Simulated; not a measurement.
**CrPdO2: which magnetic order is lowest**

A self-consistent run ends on one state, which hangs on the start. Several orders of CrPdO2 are therefore started and their energies compared.

Main program and level: unnamed code; PBEsol with U = 3.5 eV on Cr d; plane-wave spin-polarised DFT, collinear, default PAW files, self-consistent single point.

The experiments to compare with:

For PdCrO2, delafossite (NaCl-flux-grown single crystal, zero field, 2 K), “Magnetic structure of the conductive triangular-lattice antiferromagnet PdCrO2” (2014, arxiv:1403.2804) gives, by single-crystal neutron diffraction, magnetic refinement: moment (ordered moment per Cr, 120-degree structure models (3) and (4)) 2.2 μB [model-dependent refined moment; no uncertainty given; coplanar and non-coplanar models …].

## Step 1: Set-up

The structure is trigonal, space group R-3m (No. 166). Conventional cell: a = 2.944 Å, b = 2.944 Å, c = 18.058 Å, α = 90.00°, β = 90.00°, γ = 120.00°. Cr has 6 O at 1.97 Å nearest. Nearest to Pd lie 2 O at 2.01 Å. Nearest to O lie 3 Cr at 1.97 Å and 1 Pd at 2.01 Å. Farther neighbours and most contacts between anions are not listed.

## Step 2: Order 1, typed as ferro +

The density is converged from the given moments; the state reached depends on that start.

All moments start parallel, the simplest order.

input.yaml reads:

```yaml
crystal:
  lattice:
    - [1.4720562901, 0.8498920953, 6.0193976397]
    - [-1.4720562901, 0.8498920953, 6.0193976397]
    - [0.0, -1.6997841907, 6.0193976397]
  atoms:
    - { symbol: Cr, position: [0.5, 0.5, 0.5], spin: 3.0 }
    - { symbol: Pd, position: [0.0, 0.0, 0.0] }
    - { symbol: O, position: [0.88867409, 0.88867409, 0.88867409] }
    - { symbol: O, position: [0.11132591, 0.11132591, 0.11132591] }
magnetization:
  spin_polarized: true
kpoints:
  mp_grid: { grid: [10, 10, 10] }
hamiltonian:
  xc: pbesol
  hubbard: { sites: [{ species: Cr, l: d, u_eff: 3.5 }] }
scf:
  occupations: { method: fermi_dirac, width: 0.02 }
checkpoint:
  write: ground.run
  compress: false
  write_wavefunctions: false
  write_every: 100000
```

Command:

```
> dft run input.yaml --threads 4 --pin off --max-ram 8192MiB --backend cpu --events-out ev --progress --plain --runs-dir out
```

Numbers of over 12 decimals in the logs are rounded to 6 here.

Log:

```text
basis.fft_grid_basis auto: the FFT boxes are laid along the combinations [[1, 0, -1], [0, 1, -1], [0, 0, 1]] of the cell's own vectors, 2.944, 2.944 and 6.255 Å long. The dense box has 20×20×45 points. Along the cell's own vectors, as sized, it would have 45×45×45, 5.06 times as many. Of the 12 symmetry operations that the crystal satisfies within crystal.symmetry.tolerance (time reversal apart; of a slab, those that [...]
Cr: projections on atomic orbitals take those of the free atom [Ne] 3s2 3p6 3d5 4s1, of charge +0.00 (hamiltonian.pseudopotentials.projection_atoms); the dataset's partial waves leave at most 7.0e-7 of an orbital's norm unspanned inside its sphere
Pd: projections on atomic orbitals take those of the free atom [Ar 3d10] 4s2 4p6 4d10, of charge +0.00 (hamiltonian.pseudopotentials.projection_atoms); the dataset's partial waves leave at most 1.0e-5 of an orbital's norm unspanned inside its sphere
O: projections on atomic orbitals take those of the free atom [He] 2s2 2p4, of charge +0.00 (hamiltonian.pseudopotentials.projection_atoms); the dataset's partial waves leave at most 1.9e-8 of an orbital's norm unspanned inside its sphere
Engine: dft, aarch64-unknown-linux-gnu
Pseudopotentials: kind: paw
Pseudopotential: Cr, paw, valence charge 14, recommended cutoff 420 eV (normal), Cr.paw
Pseudopotential: Pd, paw, valence charge 18, recommended cutoff 420 eV (normal), Pd.paw
Pseudopotential: O, paw, valence charge 6, recommended cutoff 420 eV (normal), O.paw
Functional definition: PBEsol
  exchange = pbesol_x
  correlation = pbesol_c
Crystal: 4 atoms, lattice volume = 45.185 Å³
Basis set: ecut = 420 eV, 885 PW (Γ), FFT grids on a1−a3, a2−a3, a3
Bands: 29, of which v1, the nominal top of the filled ones, is band 22 counted from 1 (21 counted from 0)
Symmetry: 12 space group operations
Space group: R-3m (ITA 166), of the structure as read, at distance tolerance 3.6e-5 Å
Magnetic group: BNS 166.97 (UNI 1327), of the structure as read, at distance tolerance 3.6e-5 Å
k-points: 116 of 1000
Non-local potential: Cr, projectors of the file, l = 0: 3, l = 1: 2, l = 2: 3, l = 3: 1
Non-local potential: Pd, projectors of the file, l = 0: 2, l = 1: 2, l = 2: 2, l = 3: 1
Non-local potential: O, projectors of the file, l = 0: 2, l = 1: 2, l = 2: 1
PAW form: soft (Blöchl's): semilocal exchange-correlation on the pseudo side does not see the compensation charge
PAW frozen core: Cr, regenerated for the run's functional, and the local potential with it (the file was generated under x = pbe(κ = 0.804, μ = 0.219515), c = pbe(β = 0.066725))
PAW frozen core: Pd, regenerated for the run's functional, and the local potential with it (the file was generated under x = pbe(κ = 0.804, μ = 0.219515), c = pbe(β = 0.066725))
PAW frozen core: O, regenerated for the run's functional, and the local potential with it (the file was generated under x = pbe(κ = 0.804, μ = 0.219515), c = pbe(β = 0.066725))
PAW one-centre angular grid: Cr, 590 points (default); XC on 64 Gauss nodes
PAW one-centre angular grid: Pd, 590 points (default); XC on 64 Gauss nodes
PAW one-centre angular grid: O, 110 points (default); XC on 64 Gauss nodes
Initial density: superposition of atomic densities (chi_scale 0.1, normalization cell, long waves kept (reshape's long-wave potential 0.23 eV rms))
Starting moments: Σ|m| = 3 μB on 1 of 4 sites
Initial wavefunctions: pseudopotential atomic-orbital guess
Functional: x = pbesol(κ = 0.804, μ = 0.123457), c = pbesol(β = 0.046)
SCF iter   1: F=—  HF=-11375.702310 eV  |F-HF|=—  |Δ(HF+E_count)|=         —  Δρ=8.33e-2 (↑8.33e-2 ↓6.59e-2)  dr2=1.37e1  dr2_m=3.27e-1  M=3.272 μB ∫|m|=3.773 μB  β_m=1.00  ethr=3.10e-3  ⟨swp⟩=5.3  Hψ=23864  notcnv=0
preconditioner: auto → Kerker (q_TF=auto, 2.716 Å⁻¹)  [metal: Δε(μ)=0.028 eV  Ē_g=10.587 eV  σ=0.020 eV  W_gap=0.33  n_scr=16 (ndim 8)  ℏωp=29.2 eV  f_vac=0.000  D(μ)=1.13/eV (n_scr^D=4)]
spin=Collinear: Kerker preconditioning applied to the charge; magnetization (m = ρ↑ − ρ↓) channel mixes plain (no charge-response kernel on spin).
SCF iter   2: F=—  HF=-11375.171154 eV  |F-HF|=—  |Δ(HF+E_count)|=   5.31e-1  Δρ=4.82e-2 (↑4.82e-2 ↓3.00e-2)  dr2=1.12e0  dr2_m=1.86e-1  M=2.838 μB ∫|m|=3.508 μB  β_m=0.30  ethr=3.10e-3  ⟨swp⟩=2.4  Hψ=12815  notcnv=0  defer=221
SCF iter   3: F=—  HF=-11375.410940 eV  |F-HF|=—  |Δ(HF+E_count)|=   2.40e-1  Δρ=3.18e-2 (↑3.18e-2 ↓1.98e-2)  dr2=4.21e-1  dr2_m=8.91e-2  M=2.836 μB ∫|m|=3.481 μB  β_m=0.30  ethr=2.55e-3  ⟨swp⟩=2.0  Hψ=9790  notcnv=0  defer=322
SCF iter   4: F=—  HF=-11375.542526 eV  |F-HF|=—  |Δ(HF+E_count)|=   1.32e-1  Δρ=1.19e-2 (↑1.19e-2 ↓1.06e-2)  dr2=4.08e-2  dr2_m=3.27e-2  M=2.832 μB ∫|m|=3.471 μB  β_m=1.00  ethr=9.57e-4  ⟨swp⟩=2.5  Hψ=11302  notcnv=0  defer=337
SCF iter   5: F=—  HF=-11375.655573 eV  |F-HF|=—  |Δ(HF+E_count)|=   1.13e-1  Δρ=7.12e-3 (↑7.12e-3 ↓2.90e-3)  dr2=3.34e-2  dr2_m=3.53e-3  M=2.820 μB ∫|m|=3.419 μB  β_m=0.30  ethr=9.26e-5  ⟨swp⟩=2.0  Hψ=14549  notcnv=0  defer=339
SCF iter   6: F=—  HF=-11375.705695 eV  |F-HF|=—  |Δ(HF+E_count)|=   5.01e-2  Δρ=4.73e-3 (↑4.73e-3 ↓2.35e-3)  dr2=1.12e-2  dr2_m=2.45e-3  M=2.822 μB ∫|m|=3.398 μB  β_m=0.30  ethr=7.58e-5  ⟨swp⟩=2.0  Hψ=8395  notcnv=0  defer=339
Mixer restart at iter 6: flushing history
spin-set hold released at iteration 6 (site moments contracting): the magnetisation degrees of freedom join the quasi-Newton model from the next iteration; the mixer history was flushed
SCF iter   7: F=—  HF=-11375.734791 eV  |F-HF|=—  |Δ(HF+E_count)|=   2.91e-2  Δρ=3.94e-3 (↑3.94e-3 ↓1.95e-3)  dr2=5.80e-3  dr2_m=2.37e-3  M=2.823 μB ∫|m|=3.377 μB  β_m=0.65  ethr=2.54e-5  ⟨swp⟩=2.0  Hψ=7517  notcnv=0  defer=339
SCF iter   8: F=—  HF=-11375.773385 eV  |F-HF|=—  |Δ(HF+E_count)|=   3.86e-2  Δρ=1.90e-3 (↑1.90e-3 ↓1.34e-3)  dr2=5.08e-4  dr2_m=1.03e-3  M=2.826 μB ∫|m|=3.296 μB  β_m=0.82  ethr=1.32e-5  ⟨swp⟩=2.1  Hψ=12747  notcnv=0  defer=341
SCF iter   9: F=—  HF=-11375.774313 eV  |F-HF|=—  |Δ(HF+E_count)|=   9.28e-4  Δρ=1.01e-3 (↑8.19e-4 ↓1.01e-3)  dr2=1.10e-3  dr2_m=4.66e-5  M=2.827 μB ∫|m|=3.276 μB  β_m=0.73  ethr=1.15e-6  ⟨swp⟩=2.0  Hψ=13261  notcnv=0  defer=342
SCF iter  10: F=—  HF=-11375.774145 eV  |F-HF|=—  |Δ(HF+E_count)|=   1.68e-4  Δρ=2.73e-4 (↑2.73e-4 ↓8.42e-5)  dr2=1.43e-5  dr2_m=1.12e-5  M=2.827 μB ∫|m|=3.271 μB  β_m=0.78  ethr=1.15e-6  ⟨swp⟩=2.0  Hψ=11502  notcnv=0  defer=342
SCF iter  11: F=—  HF=-11375.774147 eV  |F-HF|=—  |Δ(HF+E_count)|=   1.65e-6  Δρ=6.39e-5 (↑4.92e-5 ↓6.39e-5)  dr2=3.70e-6  dr2_m=5.80e-7  M=2.827 μB ∫|m|=3.269 μB  β_m=0.79  ethr=3.26e-8  ⟨swp⟩=2.0  Hψ=10357  notcnv=0  defer=342
SCF iter  12: F=—  HF=-11375.774146 eV  |F-HF|=—  |Δ(HF+E_count)|=   1.57e-7  Δρ=3.11e-5 (↑3.11e-5 ↓1.40e-5)  dr2=4.53e-7  dr2_m=7.88e-8  M=2.827 μB ∫|m|=3.268 μB  β_m=0.83  ethr=8.41e-9  ⟨swp⟩=2.1  Hψ=10187  notcnv=0  defer=342
SCF iter  13: F=—  HF=-11375.774146 eV  |F-HF|=—  |Δ(HF+E_count)|=   5.54e-8  Δρ=1.41e-5 (↑1.41e-5 ↓7.25e-6)  dr2=2.33e-7  dr2_m=1.18e-8  M=2.827 μB ∫|m|=3.268 μB  β_m=0.91  ethr=2.27e-10  ⟨swp⟩=2.3  Hψ=13074  notcnv=0
SCF iter  14: F=-11375.774146 eV  HF=-11375.774146 eV  |F-HF|=2.80e-8  |Δ(HF+E_count)|=   3.04e-8  Δρ=3.30e-6 (↑3.30e-6 ↓2.83e-6)  dr2=3.40e-8  dr2_m=4.34e-10  M=2.827 μB ∫|m|=3.268 μB  ethr=2.27e-10  ⟨swp⟩=1.0  Hψ=17634  notcnv=0
SCF 1 converged in 14 iterations: F = -11375.774146 eV  dr2 = 3.40e-8
  greatest PAW one-centre occupation: 1.000 electrons in one spin orbital (limit 2), on the Cr atom at site 0 (counted from 0), in its partial waves of l = 0
SCF converged after 14 iterations
Magnetization: 2.8270 μB (23.4135 up, 20.5865 down)
Absolute magnetization: 3.2688 μB (∫|ρ↑−ρ↓|, with the PAW one-centre terms)
Spin contamination: 0.1910 ħ² per cell (⟨S²⟩ above its minimum at these occupations)
Per-site moments (μB) at R_I (Å): [(2.446037, 0.813365), (-0.088325, 0.829267), (-0.042359, 0.813365), (-0.042359, 0.813365)]
Free energy (F): -11375.774146 eV
Harris-Foulkes:  -11375.774146 eV  (|F-HF|=2.80e-8)
Internal energy: -11375.772285 eV  (E = F + TS)
E sigma→0 (E₀):  -11375.773216 eV
Entropy (-TS):   -0.001861 eV (-0.465 meV/atom)
Fermi energy:    13.462934 eV
--- Per-component energies (eV) ---
  E_band       = -438.231485
  E_kinetic    = 1201.630804
  E_local      = -4197.242912  (includes V_loc(G=0)·N_el)
  E_nonlocal   = 399.356970
  E_hartree    = 1686.512420
  E_xc         = -449.123522
  E_vxc        = -571.963445  (∫ρ·V_xc dr)
  E_hubbard    = 1.947656  (on-site DFT+U / exact-exchange correction)
  E_vhub       = -3.769020  (the Hubbard potential's part of the band-sum identity)
  E_paw        = -5157.563657  (= ΣΔE_a)
  E_vpaw       = -639.272133  (= ΣTr[D̂ρ^β])
  E_aug_tail   = 0.005629  (compensation charges beyond the density's cutoff)
  E_ewald      = -4861.828773
  E_core_change = 0.533099  (= ΣΔE_core)
  E_smearing   = -0.001861  (= −TS)
  E_closure    = 0.000000  (closes the sum)
  Σ components = -11375.774146   (vs F -11375.774146, Δ=0.00e0)
Occupation matrices written to <dir>
```

Elapsed: 7 s, on 4 threads of Arm Neoverse V1, shared host; peak memory 0.56 GiB.

Reading the cycles: dr2 is the Hartree energy of the density residual (eV), the measure of convergence; HF is the Harris–Foulkes estimate of the energy, which meets the free energy F at convergence.

Site moment by atom:

| atom | site moment (μB) |
| --- | --- |
| Cr1 | 2.45 |
| Pd2 | -0.09 |
| O3 | -0.04 |
| O4 | -0.04 |

The run ends ferromagnetic, with moments up to 2.45 μB.

## Step 3: Run 2 (antiferro q=(0,0,1/2) +−)

Wavevectors q are in fractions of the reciprocal vectors of the first cell as typed.

Opposed moments come next; the k mesh has the same density, so that energies compare.

The shells start from the occupation matrices of the lowest run so far, in the hope that the orders share one orbital state.

This order needs a doubled cell of 8 atoms.

input.yaml reads:

```yaml
crystal:
  lattice:
    - [1.4720562901, 0.8498920953, 6.0193976397]
    - [-1.4720562901, 0.8498920953, 6.0193976397]
    - [0.0, -3.3995683814, 12.0387952794]
  atoms:
    - { symbol: Cr, position: [0.5, 0.5, 0.25], spin: 3.0 }
    - { symbol: Cr, position: [0.5, 0.5, 0.75], spin: -3.0 }
    - { symbol: Pd, position: [0.0, 0.0, 0.0] }
    - { symbol: Pd, position: [0.0, 0.0, 0.5] }
    - { symbol: O, position: [0.88867409, 0.88867409, 0.444337045] }
    - { symbol: O, position: [0.88867409, 0.88867409, 0.944337045] }
    - { symbol: O, position: [0.11132591, 0.11132591, 0.055662955] }
    - { symbol: O, position: [0.11132591, 0.11132591, 0.555662955] }
magnetization:
  spin_polarized: true
kpoints:
  mp_grid: { grid: [10, 10, 5] }
hamiltonian:
  xc: pbesol
  hubbard:
    occupation_matrices:
      a0_more:
        matrix:
          - [0.9799, 0.0, 0.0, 0.0, 0.0]
          - [0.0, 0.5757, 0.0, 0.0, -0.299]
          - [0.0, 0.0, 0.5757, -0.299, 0.0]
          - [0.0, 0.0, -0.299, 0.7586, 0.0]
          - [0.0, -0.299, 0.0, 0.0, 0.7586]
      a0_less:
        matrix:
          - [0.0788, 0.0, 0.0, 0.0, 0.0]
          - [0.0, 0.1802, 0.0, 0.0, 0.0729]
          - [0.0, 0.0, 0.1802, 0.0729, 0.0]
          - [0.0, 0.0, 0.0729, 0.1459, 0.0]
          - [0.0, 0.0729, 0.0, 0.0, 0.1459]
    sites:
      - { site: 0, l: d, u_eff: 3.5, starting_ns: [{ spin: up, occupation_matrix: a0_more }, { spin: down, occupation_matrix: a0_less }] }
      - { site: 1, l: d, u_eff: 3.5, starting_ns: [{ spin: up, occupation_matrix: a0_less }, { spin: down, occupation_matrix: a0_more }] }
scf:
  occupations: { method: fermi_dirac, width: 0.02 }
  lower_state_search: "off"
checkpoint:
  write: ground.run
  compress: false
  write_wavefunctions: false
  write_every: 100000
output:
  write_density: true
  write_potential: true
  elf: true
  volumetric_format: npy
```

Log:

```text
[...]
Crystal: 8 atoms, lattice volume = 90.370 Å³
Basis set: ecut = 420 eV, 1759 PW (Γ), FFT grids on a1−a2, a2, −a1−a2+a3
Bands: 57, of which v1, the nominal top of the filled ones, is band 44 counted from 1 (43 counted from 0)
Symmetry: 4 space group operations
[...]
k-points: 141 of 500
[...]
Starting moments: Σ|m| = 6 μB on 2 of 8 sites
Starting magnetic order: antiferromagnet; a translation exchanges its spin sublattices: spin-degenerate at every k-point
[...]
SCF iter   1: F=—  HF=-22752.365244 eV  |F-HF|=—  |Δ(HF+E_count)|=         —  Δρ=6.32e-2 (↑6.32e-2 ↓6.32e-2)  dr2=1.16e1  dr2_m=5.44e-1  M=0.000 μB ∫|m|=6.314 μB  β_m=1.00  ethr=3.10e-3  ⟨swp⟩=5.4  Hψ=24976  notcnv=0  defer=256
[...]
SCF iter  14: F=-22751.540636 eV  HF=-22751.540636 eV  |F-HF|=9.93e-9  |Δ(HF+E_count)|=   9.52e-8  Δρ=3.34e-6 (↑3.34e-6 ↓3.34e-6)  dr2=2.04e-8  dr2_m=3.55e-9  M=0.000 μB ∫|m|=6.216 μB  ethr=1.14e-10  ⟨swp⟩=7.7  Hψ=26362  notcnv=0
SCF 1 converged in 14 iterations: F = -22751.540636 eV  dr2 = 2.04e-8
[...]
SCF converged after 14 iterations
Magnetization: 0.0000 μB (44.0000 up, 44.0000 down)
Absolute magnetization: 6.2315 μB (∫|ρ↑−ρ↓|, with the PAW one-centre terms)
[...]
Per-site moments (μB) at R_I (Å): [(2.410575, 0.813365), (-2.410575, 0.813365), (8.379884491509184e-17, 0.829267), (-8.217127262270532e-17, 0.829267), (-0.013881, 0.813365), (0.013881, 0.813365), (-0.013881, 0.813365), (0.013881, 0.813365)]
Free energy (F): -22751.540636 eV
[...]
Internal energy: -22751.534446 eV  (E = F + TS)
E sigma→0 (E₀):  -22751.537541 eV
Entropy (-TS):   -0.006190 eV (-0.774 meV/atom)
Fermi energy:    13.455097 eV
[...]
--- Specified on-site occupations, and those of the state reported ---
  electrons in the specified blocks: 8.7590 specified, 8.7532 found
  site 0 (l=d) ↑: largest change of an orbital's occupation 0.0188; electrons 3.6485 specified, 3.6263 found; spectral distance 0.0146
  site 1 (l=d) ↓: largest change of an orbital's occupation 0.0188; electrons 3.6485 specified, 3.6263 found; spectral distance 0.0146
[...]
--- Band table (eV; the first three rows and the last of 282) ---
  k-point 0 ↑: bands = [... 40 lower, 12.2549, 12.2832, 12.4103, 13.0980, 14.2958, 15.6986, 16.1981, 16.3097, ... 9 higher]
  k-point 1 ↑: bands = [... 40 lower, 12.1638, 12.3146, 12.4498, 12.8892, 13.4930, 15.9167, 16.2323, 16.3027, ... 9 higher]
  k-point 2 ↑: bands = [... 40 lower, 12.0945, 12.3151, 12.3225, 12.3860, 12.5635, 15.9597, 16.2435, 16.3231, ... 9 higher]
  k-point 140 ↓: bands = [... 40 lower, 12.2746, 12.3586, 12.4416, 12.6710, 12.6829, 15.2780, 15.9887, 16.5121, ... 9 higher]
Occupation matrices written to <dir>
```

The job ended after 19 s (4 threads; peak memory 1.3 GiB; 71 s of CPU time).

Site moment by atom:

| atom | site moment (μB) |
| --- | --- |
| Cr1 | 2.41 |
| Cr2 | -2.41 |
| Pd3 | 0.00 |
| Pd4 | 0.00 |
| O5 | -0.01 |
| O6 | 0.01 |
| O7 | -0.01 |
| O8 | 0.01 |

The run ends antiferromagnetic, with moments up to 2.41 μB, 0.957 meV an atom above the first run in free energy.

## Step 4: Run 3 (antiferro q=(0,1/2,1/2) +−)

A self-consistent run from these starting moments shows which magnetic state they lead to.

To compare like with like, the orbital state of the lowest run so far is carried over.

The cell is doubled to 8 atoms to hold this order.

This run holds the same structure in another cell (b 6.255 → 12.510 Å, c 12.510 → 12.158 Å, α 27.2 → 13.6°, β 27.2 → 23.8°).

input.yaml, the sections that differ from step 3:

```yaml
crystal:
  lattice:
    - [1.4720562901, 0.8498920953, 6.0193976397]
    - [-2.9441125802, 1.6997841906, 12.0387952794]
    - [-1.4720562901, -0.8498920954, 12.0387952794]
  atoms:
    - { symbol: Cr, position: [0.5, 0.0, 0.5], spin: 3.0 }
    - { symbol: Cr, position: [0.5, 0.5, 0.5], spin: -3.0 }
    - { symbol: Pd, position: [0.0, 0.0, 0.0] }
    - { symbol: Pd, position: [0.0, 0.5, 0.0] }
    - { symbol: O, position: [0.88867409, 0.0, 0.88867409] }
    - { symbol: O, position: [0.88867409, 0.5, 0.88867409] }
    - { symbol: O, position: [0.11132591, 0.0, 0.11132591] }
    - { symbol: O, position: [0.11132591, 0.5, 0.11132591] }
kpoints:
  mp_grid: { grid: [10, 5, 10] }
# magnetization, hamiltonian, scf, checkpoint: as in step 3
# output: removed
```

Log:

```text
[...]
Crystal: 8 atoms, lattice volume = 90.370 Å³
Basis set: ecut = 420 eV, 1759 PW (Γ), FFT grids on a1, a2−a3, −2a1+a3
Bands: 57, of which v1, the nominal top of the filled ones, is band 44 counted from 1 (43 counted from 0)
Symmetry: 4 space group operations
[...]
k-points: 156 of 500
[...]
Starting moments: Σ|m| = 6 μB on 2 of 8 sites
[...]
Free energy (F): -22751.536523 eV
[...]
Internal energy: -22751.530369 eV  (E = F + TS)
E sigma→0 (E₀):  -22751.533446 eV
Entropy (-TS):   -0.006154 eV (-0.769 meV/atom)
Fermi energy:    13.452217 eV
[...]
--- Specified on-site occupations, and those of the state reported ---
  electrons in the specified blocks: 8.7590 specified, 8.7526 found
[...]
Occupation matrices written to <dir>
[key lines of the parts left out:]
SCF converged after 15 iterations
Magnetization: 0.0000 μB (44.0000 up, 44.0000 down)
```

Elapsed: 21 s, on 4 threads; peak memory 1.4 GiB; 82 s of CPU time.

Site moment by atom:

| atom | site moment (μB) |
| --- | --- |
| Cr1 | 2.41 |
| Cr2 | -2.41 |
| Pd3 | -0.01 |
| Pd4 | 0.01 |
| O5 | 0.01 |
| O6 | -0.01 |
| O7 | 0.01 |
| O8 | -0.01 |

The run ends antiferromagnetic, with moments up to 2.41 μB, 1.47 meV an atom above the first run in free energy.

(Continued in part 2 of 2.)

[Logs and program files are shortened in this print: banners, set-up blocks, solver, clock and traceback lines can be left out without a mark of their own.]

[Logs are printed without paths, hosts, clocks, repeated set-up lines and the standing remarks that a program may print on its own settings, such as how far it seeks lower states.]

[Hosts, paths, dates, database ids (printed as entryN), source tags and the programs' standing remarks are cut or masked in the printed files.]

[Where a cell is said to come from a database of computed structures, the database is the Materials Project.]
